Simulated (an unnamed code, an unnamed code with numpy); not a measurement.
# BeSe: band edges against volume, part 2 of 2

Wanted: the band edges of BeSe over a range of volumes. The cell was relaxed beforehand at this level; its volume lies 0.7 % over that of the starting entry.

unnamed code; DFT LDA, scalar-relativistic, plane waves, PAW.

So far, gap on the ground-state mesh (eV): step 2 (tight relaxation) 2.40; step 5 (effective masses, V/V0 1.06) 2.52; step 8 (effective masses, V/V0 1.03) 2.46; step 11 (effective masses, V/V0 0.97) 2.33; step 14 (curvature at the band edges, V/V0 0.94) 2.26.

The database entry behind the starting cell differs from later determinations by our own check (about 1.3 % short), so it need not match the best structure at ambient conditions.

**16. Band mesh and path, band mesh 16×16×16, V/V0 0.9**

Contents of input.yaml:

```yaml
crystal:
  lattice:
    - [0.0, 2.4530500087, 2.4530500087]
    - [2.4530500087, 0.0, 2.4530500087]
    - [2.4530500087, 2.4530500087, 0.0]
  atoms:
    - { symbol: Be, position: [0.0, 0.0, 0.0] }
    - { symbol: Se, position: [0.75, 0.75, 0.75] }
kpoints:
  mp_grid: { grid: [10, 10, 10] }
  band_path:
    path:
      - [[0.0, 0.0, 0.0], [-0.5, -0.5, 0.0], [-0.375, -0.375, 0.25]]
      - [[-0.375, 0.0, 0.375], [0.0, 0.0, 0.0], [0.0, 0.0, 0.5], [-0.5, -0.25, 0.25], [-0.5, -0.5, 0.0]]
    npoints: 8
hamiltonian:
  xc: lda
scf:
  occupations: { method: gaussian, width: 0.01 }
  n_extra_bands: 8
output:
  eigenvalues: true
  boltztrap: { nscf_kmesh: [16, 16, 16] }
checkpoint:
  read: start.run
  write: ck
  compress: false
  write_wavefunctions: false
  write_every: 100000
```

Started as:

```bash
$ dft run input.yaml --threads 4 --pin off --max-ram 8192MiB --backend cpu --events-out ev --progress --plain --runs-dir out
```

Run time: 1.5 s. Hardware: 4 threads of Arm Neoverse V2, shared host; peak memory 0.3 GiB.

Electronic bands along the path, in eV, zero at the Fermi level of the run; v1 is the highest filled band, c1 the lowest empty one:

```csv
point,v3,v2,v1,c1,c2,c3,c4
Γ,-1.07,-1.07,-1.07,3.84,3.84,3.84,4.19
halfway,-4.33,-3.10,-3.10,2.47,4.80,7.38,7.38
X,-6.92,-4.29,-4.29,1.07,2.99,11.69,11.69
halfway,-6.79,-4.94,-4.16,1.66,3.69,10.89,11.11
U,-6.40,-5.96,-3.77,2.41,5.91,9.28,9.88
jump to K,-6.40,-5.96,-3.77,2.41,5.91,9.28,9.88
halfway,-5.26,-3.74,-1.84,4.49,5.17,5.79,7.32
Γ,-1.07,-1.07,-1.07,3.84,3.84,3.84,4.19
halfway,-5.02,-1.85,-1.85,3.75,4.87,4.87,8.10
L,-7.77,-2.38,-2.38,3.71,4.84,4.84,9.06
halfway,-7.19,-4.44,-3.37,4.28,4.93,7.87,9.24
W,-6.04,-5.72,-5.13,5.11,6.19,6.42,7.77
halfway,-6.66,-4.85,-4.76,2.48,4.12,9.67,10.27
X,-6.92,-4.29,-4.29,1.07,2.99,11.69,11.69
```

On this path the gap is indirect, 2.15 eV, with the valence top at Γ and the conduction bottom at X. The least direct gap is 4.91 eV.

**17. Effective masses, V/V0 0.9**

input.yaml, the sections that differ from step 16:

```yaml
kpoints:
  mp_grid: { grid: [10, 10, 10] }
output:
  eigenvalues: true
  eigenstates:
    kpoints:
      - [0.0, -0.5, -0.5]
      - [0.0, -0.49687668, -0.49687668]
      - [0.00312332, -0.5, -0.49687668]
      - [0.00312332, -0.49687668, -0.5]
      - [0.002208521, -0.497791479, -0.495582958]
      - [-0.002208521, -0.497791479, -0.5]
      - [0.002208521, -0.495582958, -0.497791479]
      - [-0.002208521, -0.5, -0.497791479]
      [... 98 more points cut here ...]
# crystal, hamiltonian, scf, checkpoint: as in step 16
```

It took 1.1 s on 4 threads; peak memory 0.3 GiB; 3.7 s of CPU time.

At V/V0 = 0.9 the gap is 2.15 eV, from Γ to X, against 2.26 eV (Γ to X) at 0.94.

**18. Another volume, V/V0 0.85**

The cell differs from the one that the last finished run ended in (a 3.469 → 3.404 Å, b 3.469 → 3.404 Å, c 3.469 → 3.404 Å).

Contents of input.yaml:

```yaml
crystal:
  lattice:
    - [0.0, 2.4067549519, 2.4067549519]
    - [2.4067549519, 0.0, 2.4067549519]
    - [2.4067549519, 2.4067549519, 0.0]
  atoms:
    - { symbol: Be, position: [0.0, 0.0, 0.0] }
    - { symbol: Se, position: [0.75, 0.75, 0.75] }
kpoints:
  mp_grid: { grid: [10, 10, 10] }
hamiltonian:
  xc: lda
scf:
  occupations: { method: gaussian, width: 0.02 }
output:
  forces: true
  stress: true
  eigenvalues: true
```

Elapsed: 0.46 s, on 4 threads; peak memory 0.29 GiB.

The run ends at a pressure of 18.68 GPa.

**19. Bands over the whole zone, band mesh 18×18×18, V/V0 0.85**

input.yaml, the sections that differ from step 18:

```yaml
kpoints:
  mp_grid: { grid: [10, 10, 10] }
  band_path:
    path:
      - [[0.0, 0.0, 0.0], [-0.5, -0.5, 0.0], [-0.375, -0.375, 0.25]]
      - [[-0.375, 0.0, 0.375], [0.0, 0.0, 0.0], [0.0, 0.0, 0.5], [-0.5, -0.25, 0.25], [-0.5, -0.5, 0.0]]
    npoints: 8
scf:
  occupations: { method: gaussian, width: 0.01 }
  n_extra_bands: 8
output:
  eigenvalues: true
  boltztrap: { nscf_kmesh: [18, 18, 18] }
checkpoint:
  read: start.run
  write: ck
  compress: false
  write_wavefunctions: false
  write_every: 100000
# crystal, hamiltonian: as in step 18
```

It took 1.7 s on 4 threads; peak memory 0.29 GiB; 5.8 s of CPU time.

Electronic bands along the path, in eV, zero at the Fermi level of the run; v1 is the highest filled band, c1 the lowest empty one:

```
    point     v3     v2     v1    c1    c2     c3     c4
        Γ  -0.99  -0.99  -0.99  3.87  3.87   3.87   4.75
  halfway  -4.38  -3.20  -3.20  2.48  4.88   7.68   7.68
        X  -7.20  -4.46  -4.46  0.99  3.00  12.27  12.27
  halfway  -7.05  -5.16  -4.32  1.61  3.74  11.38  11.68
        U  -6.64  -6.26  -3.90  2.40  6.05   9.65  10.40
jump to K  -6.64  -6.26  -3.90  2.40  6.05   9.65  10.40
  halfway  -5.41  -3.87  -1.82  4.67  5.29   6.02   7.70
        Γ  -0.99  -0.99  -0.99  3.87  3.87   3.87   4.75
  halfway  -5.17  -1.84  -1.84  4.01  4.97   4.97   8.57
        L  -8.13  -2.41  -2.41  4.01  4.89   4.89   9.25
  halfway  -7.52  -4.58  -3.49  4.32  5.14   8.23   9.62
        W  -6.23  -6.01  -5.39  5.24  6.25   6.70   8.17
  halfway  -6.92  -5.05  -4.98  2.50  4.18  10.12  10.73
        X  -7.20  -4.46  -4.46  0.99  3.00  12.27  12.27
```

The path shows an indirect gap of 1.99 eV (valence top at Γ, conduction bottom at X). The least direct gap is 4.87 eV.

**20. Effective masses, V/V0 0.85**

input.yaml, the sections that differ from step 19:

```yaml
kpoints:
  mp_grid: { grid: [10, 10, 10] }
output:
  eigenvalues: true
  eigenstates:
    kpoints:
      - [0.0, -0.5, -0.5]
      - [0.0, -0.496935624, -0.496935624]
      - [0.003064376, -0.5, -0.496935624]
      - [0.003064376, -0.496935624, -0.5]
      - [0.002166841, -0.497833159, -0.495666318]
      - [-0.002166841, -0.497833159, -0.5]
      - [0.002166841, -0.495666318, -0.497833159]
      - [-0.002166841, -0.5, -0.497833159]
      [... 98 more points cut here ...]
# crystal, hamiltonian, scf, checkpoint: as in step 19
```

The job ended after 1.1 s (4 threads; peak memory 0.29 GiB).

Principal masses from central differences at 0.008 and 0.03 1/Å; none where several bands meet, where no mass tensor could be fitted or where the gap at the point is too small for a parabola. Band extrema:

```csv
band,point,k1,k2,k3,valleys in the zone,degeneracy,E - E_VBM (eV),direct gap there (eV),m1 (m_e),m2 (m_e),m3 (m_e),DOS mass of one valley (m_e),conductivity mass (m_e),non-parabolicity (1/eV)
conduction,X,0,-0.5,-0.5,3,1,1.991,5.453,0.234,0.234,0.778,0.35,0.306,-
valence,Γ,0,0,0,1,3,0,4.87,-,-,-,-,-,-
```

At V/V0 = 0.85 the gap is 1.99 eV, from Γ to X, against 2.15 eV (Γ to X) at 0.9.

**21. The series**

This step: DFT LDA, scalar-relativistic, plane waves, PAW (unnamed code with numpy post-processing).

Series, by row:

| V/V0 | pressure (GPa) | gap (eV) | VBM | CBM | electron conductivity mass (m_e) | hole conductivity mass (m_e) |
| --- | --- | --- | --- | --- | --- | --- |
| 1.06 | -4.37 | 2.522 | Γ | X | 0.346 | 0.563 |
| 1.03 | -2.34 | 2.465 | Γ | X | 0.34 | 0.546 |
| 0.97 | 2.71 | 2.334 | Γ | X | 0.329 | 0.512 |
| 0.94 | 5.86 | 2.259 | Γ | X | 0.323 | 0.496 |
| 0.9 | 10.85 | 2.148 | Γ | X | 0.315 | 0.472 |
| 0.85 | 18.68 | 1.991 | Γ | X | 0.306 | 0.426 |

The gap by pressure:

```csv
pressure (GPa),gap (eV)
-4.37,2.52
-2.34,2.46
2.71,2.33
5.86,2.26
10.85,2.15
18.68,1.99
```

**22. What came out**

```
V/V0, first and last                             : 1.06 and 0.85
pressure (GPa), first and last                   : -4.37 and 18.68
gap (eV), first and last                         : 2.522 and 1.991
electron conductivity mass (m_e), first and last : 0.346 and 0.306
hole conductivity mass (m_e), first and last     : 0.563 and 0.426
```

What this shows: A parabola through the 4 points from -4.4 to 5.9 GPa with the conduction minimum at X gives a gap of 2.40 eV and a slope of -26 meV/GPa at zero pressure. The gap narrows with pressure over the whole range. A real crystal may change phase within this range. Semilocal functionals usually give gaps that are too small, and light masses that are too light along with them. Spin–orbit coupling is left out, which can shift and split bands of the heavier elements.

[Launcher and loader lines and one remark on files are left out of these logs.]

[Logs are printed without paths, hosts, clocks, repeated set-up lines and the standing remarks that a program may print on its own settings, such as how far it seeks lower states.]

[Hosts, paths, dates, database ids (printed as entryN), source tags and the programs' standing remarks are cut or masked in the printed files.]
